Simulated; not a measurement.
# Nb_Al (−1) in a 72-atom cell of AlN (P6_3mc), part 2 of 2

Aim: the structure, spin and electronic states of Nb_Al in AlN (P6_3mc) with charge −1. The model is a cell of 72 host atoms with 1 Al taken out and 1 Nb put in.

Plane-wave PAW DFT, r2SCAN; relaxation and single points of a defect supercell at fixed charge in a uniform background.

So far: Set-up; Geometry, r2SCAN.

**2. Geometry, r2SCAN (continued)**

Level of this step: plane-wave PAW DFT, r2SCAN; relaxation of all atoms of a defect supercell at fixed charge in a uniform background; PAW set soft_1.

Relaxation path:

```tsv
step	energy less that of the first step (eV)	largest force component (eV/Å)
1	0.0000	6.1598
2	-3.9312	2.1883
3	-4.8230	1.0997
4	-5.0308	0.2673
5	-4.9889	0.4659
6	-5.0548	0.0385
7	-5.0555	0.0207
8	-5.0556	0.0095
```

Relaxation step 5 was tried and not accepted.

The atoms that moved most (Å, from the sites as typed, ahead of the random displacement, the mean shift of all atoms taken out):

```tsv
atom	dx	dy	dz	length
N43	-0.055	0.234	-0.129	0.273
N35	0.169	-0.160	-0.130	0.266
N40	-0.025	-0.016	0.244	0.245
N11	-0.146	-0.086	-0.045	0.175
Nb34	0.138	0.087	0.007	0.163
Al33	0.032	-0.031	-0.064	0.078
Al41	-0.011	0.043	-0.064	0.078
Al58	-0.066	0.027	0.020	0.074
```

The largest force component ends at 0.0095 eV/Å, within the tolerance of 0.02 eV/Å. The energy fell by 5.06 eV, counted from the randomly displaced start.

Neighbours of Nb34 at the end:

```tsv
atom	distance (Å)
N43	2.080
N35	2.084
N40	2.145
N11	2.221
Al66	2.898
Al58	2.903
Al45	3.039
Al37	3.044
N36	3.064
```

**3. Single point**

Defect states can disperse in a cell of this size, so the energy is taken again at a 2×2×2 shifted mesh, on the relaxed structure. This run also reports how far each state near the gap is spread, and the spin density at the nuclei.

The sampling is now a 2×2×2 shifted mesh.

qm1_M3.point/input.yaml

```yaml
crystal:
  checkpoint: "../qm1_M3.relax.run"
  host: checkpoint
total_charge: -1
basis:
  ecutwfc: 500
  xc_grid: 2
hamiltonian:
  xc: r2scan
  pseudopotentials: { kind: paw, paw: { folder: soft_1 } }
kpoints:
  mp_grid: { grid: [2, 2, 2], shift: [0.5, 0.5, 0.5] }
magnetization:
  spin_polarized: true
  initial_magnetization: 3
  spin_locking: { lock_magnetization: hard }
scf:
  occupations: { method: fermi_dirac, width: 0.01 }
  max_iter: 60
output:
  forces: true
  eigenvalues: true
  charged_corrections:
    epsilon: [4.49, 4.49, 4.72]
    static_epsilon: [8.15, 8.15, 9.65]
    defect_position: [0.444444, 0.555556, 0.499602]
  eigenstates: { localisation: true }
  populations: true
  efg: {}
checkpoint:
  read: "../qm1_M3.relax.run"
  write: "../qm1_M3.point.run"
  compress: false
  write_wavefunctions: false
  write_every: 100000
```

On the command line:

```bash
$ dft run input.yaml --threads 4 --pin off --max-ram 15073MiB --backend cpu --events-out ev --progress --plain --runs-dir out
```

Numbers of over 12 decimals in the logs are rounded to 6 here.

The program printed:

```text
[...]
crystal.checkpoint: the structure is that of <dir>, a `relax` run, at its step 8: its result, under r2scan at a charge of -1 e; 72 atoms read, 1 with a starting moment; crystal.structure_sha256 for this input is
Nb: output.efg is read without spin–orbit coupling, which moves field gradients at and beside such atoms by some per cent and up to a factor of two; PAW files take it under magnetization.noncollinear and magnetization.spin_orbit
[...]
Crystal: 72 atoms, lattice volume = 748.907 Å³
Basis set: ecut = 500 eV, 18913 PW (Γ), exchange–correlation on 144×144×150 points (8 copies of the dense FFT grid, shifted against one another)
Bands: 223, of which v1, the nominal top of the filled ones, is band 150 counted from 1 (149 counted from 0)
Symmetry: 1 space group operations
[...]
k-points: 4 of 8 (time reversal used)
[...]
Stability of the state it starts from, as read at its close in the collinear treatment: not read, because the mixer in use, unlike msr1, does not test its closes by its own steps (another_mixer); its run was given moments
Starting moments: Σ|m| = 3 μB on 1 of 72 sites; this step starts from the density that it was given
[...]
SCF iter   9: F=-37433.016977 eV  HF=-37433.016977 eV  |F-HF|=6.54e-9  |Δ(HF+E_count)|=   8.02e-8  Δρ=1.60e-6 (↑1.49e-6 ↓1.60e-6)  dr2=3.32e-8  dr2_τ=4.37e-10  dr2_m=1.05e-9  M=3.000 μB ∫|m|=3.133 μB  ethr=3.34e-11  ⟨swp⟩=7.0  Hψ=6797  notcnv=0
SCF 1 converged in 9 iterations: F = -37433.016977 eV  dr2 = 3.32e-8
[...]
this state was not tested for a lower state beside it, because the mixer in use, unlike msr1, does not test its closes by its own steps (another_mixer; see scf.mixing.algorithm and scf.lower_state_search)
SCF converged after 9 iterations
Magnetization: 3.0000 μB (151.0000 up, 148.0000 down)
Absolute magnetization: 3.1379 μB (∫|ρ↑−ρ↓|, with the PAW one-centre terms)
[...]
Per-site moments (μB) at R_I (Å): [(4.4300722163437685e-5, 0.775551), (0.00233126, 0.759468), (0.00059183, 0.777010), [... 69 left out ...]
Free energy (F): -37433.016977 eV
[...]
Internal energy: -37433.016977 eV  (E = F + TS)
E sigma→0 (E₀):  -37433.016977 eV
Fermi energy:    11.407130 (↑ 11.407130, ↓ 9.708459) eV
[...]
--- Forces (eV/Å), atoms counted from 1 ---
  atom   1  Al     0.02504901    -0.01727082    -0.02435437
  atom   2  Al    -0.00513966     0.00000429     0.00265689
  [... 6 atoms left out ...]
  atom   9  Al     0.02413737    -0.01403203    -0.01597346
  [... 1 atom left out ...]
  atom  11  N     -0.00717713     0.01920037    -0.00318499
  [... 22 atoms left out ...]
  atom  34  Nb     0.07818305    -0.01535400     0.00932494
  atom  35  N     -0.02823622     0.00970553     0.05303462
  atom  36  N     -0.04285483     0.02605876     0.02371096
  atom  37  Al     0.05350179    -0.01812077    -0.00539307
  [... 2 atoms left out ...]
  atom  40  N     -0.04098270     0.01449900    -0.03008757
  [... 2 atoms left out ...]
  atom  43  N      0.00659386    -0.03794351     0.00174671
  [... 14 atoms left out ...]
  atom  58  Al    -0.01699134     0.02634500    -0.01178148
  [... 7 atoms left out ...]
  atom  66  Al    -0.00125582    -0.02003058    -0.00258753
  [... 6 atoms left out ...]
  max |Σ_I F_I| component: 1.32e-2 eV/Å
--- PAW observables at the nuclei: V_zz in 10²¹ V/m², potentials from the cell's mean, atoms counted from 1 ---
  [... 16 lines on atoms farther from the defect left out ...]
  atom   9  Al V_zz =    -0.549164   η = 0.8339   by run symmetry: allowed
            electrostatic potential = -1231.221909 V   contact ρ = 10108.243114 e/Å³   contact ρ_s (e/Å³): all electrons +0.113941, valence +0.113158
  [... 2 lines on atoms farther from the defect left out ...]
  atom  11  N  V_zz =    -0.791250   η = 0.3408   by run symmetry: allowed
[...]
atom  34  Nb V_zz =   -11.785564   η = 0.3215   by run symmetry: allowed
[...]
atom  35  N  V_zz =    +0.787960   η = 0.9644   by run symmetry: allowed
[...]
atom  36  N  V_zz =    +0.584878   η = 0.2691   by run symmetry: allowed
[...]
atom  37  Al V_zz =    -1.174733   η = 0.4824   by run symmetry: allowed
[...]
atom  40  N  V_zz =    +0.470282   η = 0.6148   by run symmetry: allowed
[...]
atom  43  N  V_zz =    +0.809746   η = 0.9505   by run symmetry: allowed
[...]
atom  58  Al V_zz =    -1.047896   η = 0.6982   by run symmetry: allowed
[...]
atom  66  Al V_zz =    -1.061343   η = 0.6887   by run symmetry: allowed
[...]
F Makov-Payne    = n/a  (the rows are of the electrons' constant alone; dft place-levels tells what screens the charge)
[...]
--- Band table (eV; the first three rows and the last of 8) ---
[...]
[... further k-points left out ...]
--- Löwdin populations: 72 sites ---
  site symbol       q [e]    m [muB]
     0     Al      1.8691     0.0002
     1     Al      1.8922     0.0133
  [... 6 atoms left out ...]
     8     Al      1.8867     0.0070
  [... 1 atom left out ...]
    10      N      6.0534     0.0862
  [... 22 atoms left out ...]
    33     Nb     12.2304     2.1169
    34      N      5.9822     0.0502
    35      N      6.0584    -0.0015
    36     Al      1.8913     0.0230
  [... 2 atoms left out ...]
    39      N      5.9959     0.0287
  [... 2 atoms left out ...]
    42      N      5.9814     0.0504
  [... 14 atoms left out ...]
    57     Al      1.9484     0.1104
  [... 7 atoms left out ...]
    65     Al      1.9492     0.1118
  [... 6 atoms left out ...]
  spilling = 0.008488 (of n_electrons = 299.000000)
```

Elapsed: 73 s, on 4 threads of Intel Xeon 6975P-C (Granite Rapids), shared host; peak memory 4.8 GiB; 4.6 min of CPU time.

The column dr2 measures how far the density is from self-consistency, as an energy; F and HF (Harris–Foulkes) agree once it is small.

Under r2SCAN at a 2×2×2 shifted mesh the largest force component on this structure is 0.08 eV/Å.

From eigenstates.tsv, first k-point; energies on the run's zero. The participation number counts the atoms that a state is spread over, of 72; bands count from 0.

```tsv
spin	band	energy (eV)	occupation	participation	largest share on	share
down	142	6.744	1.00	43.1	N11	0.05
down	143	6.763	1.00	34.2	N11	0.09
down	144	6.819	1.00	36.7	N43	0.06
down	145	6.908	1.00	33.5	N11	0.08
down	146	7.037	1.00	19.8	N11	0.12
down	147	7.077	1.00	11.9	N35	0.17
down	148	12.369	0.00	7.1	Nb34	0.35
down	149	12.544	0.00	6.5	Nb34	0.37
down	150	12.747	0.00	4.4	Nb34	0.46
down	151	12.824	0.00	6.2	Nb34	0.38
down	152	12.847	0.00	7.5	Nb34	0.34
up	145	6.869	1.00	35.3	N51	0.06
up	146	6.961	1.00	20.6	N35	0.12
up	147	6.999	1.00	17.9	N43	0.15
up	148	10.561	1.00	2.7	Nb34	0.60
up	149	10.664	1.00	2.7	Nb34	0.60
up	150	10.811	1.00	5.7	Nb34	0.38
up	151	11.985	0.00	5.0	Nb34	0.42
up	152	12.411	0.00	6.2	Nb34	0.38
up	153	13.143	0.00	64.1	N48	0.03
up	154	13.222	0.00	61.6	Al46	0.03
up	155	13.257	0.00	65.2	Al38	0.03
```

Under r2SCAN at the first k-point of a 2×2×2 shifted mesh, the highest filled state is spin up, spread over 6 of 72 atoms, and the lowest empty one, 1.17 eV above it, is spin up, spread over 5 of 72 atoms.

Valence electrons by atom (Löwdin), nearest atoms first, with the excess over far atoms of the same element, which can also hold differences between inequivalent host sites (the log counts sites from 0):

```tsv
atom	distance from the centre (Å)	electrons	excess
Nb34	0.17	12.230	-
N11	2.06	6.053	-0.024
N35	2.14	5.982	-0.095
N40	2.15	5.996	-0.082
N43	2.15	5.981	-0.096
Al58	3.04	1.948	0.078
Al66	3.05	1.949	0.079
N36	3.05	6.058	-0.019
```

The largest moments in the atoms' spheres: Nb34 0.98, N11 0.05, N43 0.05, N35 0.05, N67 0.04, N40 0.03 μB.

Contact couplings A = (2/3) μ0 ge μB gN μN ρs / (2S h), for each element's most abundant magnetic isotope:

```tsv
atom	isotope	distance from the centre (Å)	contact spin density (e/Å³)	A (MHz)
Nb34	93Nb	0.17	-1.60	-86.8
Al26	27Al	3.14	0.212	12.2
Al42	27Al	3.15	0.210	12.1
Al33	27Al	3.14	0.179	10.3
Al41	27Al	3.15	0.176	10.1
Al13	27Al	3.12	0.170	9.8
N67	14N	3.68	0.547	8.7
Al53	27Al	5.35	0.145	8.3
Al61	27Al	5.36	0.141	8.1
Al18	27Al	5.38	0.121	7.0
```

From the caveats of place-levels on the r2SCAN run of this state at a 2×2×2 shifted mesh, each cut to its opening words:

- charge −1 (3 μB): its displacements don't fall off away from the defect: farther atoms stand 0.016 Å off the host's places
- charge −1 (3 μB): flagged: stability check not made

**4. Outcome**

| Property | Result |
| --- | --- |
| charge | −1 |
| total moment | 3.00 μB, locked in the input |
| energy gained in the first finished relaxation of this state as set up | 5.06 eV, from the randomly displaced start |
| largest displacement from the ideal sites | 0.27 Å |
| neighbours of Nb34 | N 2.08, N 2.08, N 2.15, N 2.22, Al 2.90, Al 2.90 Å |
| correction by place-levels, image charge and alignment (r2SCAN) | -0.06 eV |
| move of Nb34 off its site | 0.16 Å |
| highest filled state at the first k-point | spin up, spread over 6 of 72 atoms |
| lowest empty state at the first k-point | 1.17 eV above it, spin up, spread over 5 of 72 atoms |
| largest contact hyperfine coupling | -87 MHz (93Nb, Nb34) |

What this shows: At charge −1 the cell relaxes by 5.06 eV from its start (a figure that depends in part on that start) in its first finished relaxation; after the last one (r2SCAN) atoms stand up to 0.27 Å from the ideal sites; at the first k-point the highest filled state is spread over 6 of 72 atoms and the lowest empty one lies 1.17 eV above it. place-levels (r2SCAN) holds charge −1 at 3 μB (lowest) and 1 μB (0.20 eV over the lowest), and puts (0/−1) at 4.56 eV above the valence top, with a gap of 4.88 eV. The energy fell by 5.056 eV from the randomly displaced start; against the sites as typed, N43 ends farthest off, by 0.27 Å, once the mean shift is taken out. Against a neutral run at the same places, place-levels reads the difference in charge as narrow (1.23 Å where it is widest against the cell, wide from 1.40 Å); the carrier so read can be that of either run. Limits: r2SCAN makes the gap too small and tends to spread out bound carriers.

[Logs are printed without paths, hosts, clocks, repeated set-up lines and the standing remarks that a program may print on its own settings, such as how far it seeks lower states.]

[Hosts, paths, dates, database ids (printed as entryN), source tags and the programs' standing remarks are cut or masked in the printed files.]

[A defect's name tells the site on which it was built; relaxed atoms can leave that site.]

[For some hosts the program warned that the k-mesh of the response run may be too coarse for force constants and the static dielectric constant; such warnings are not shown here.]
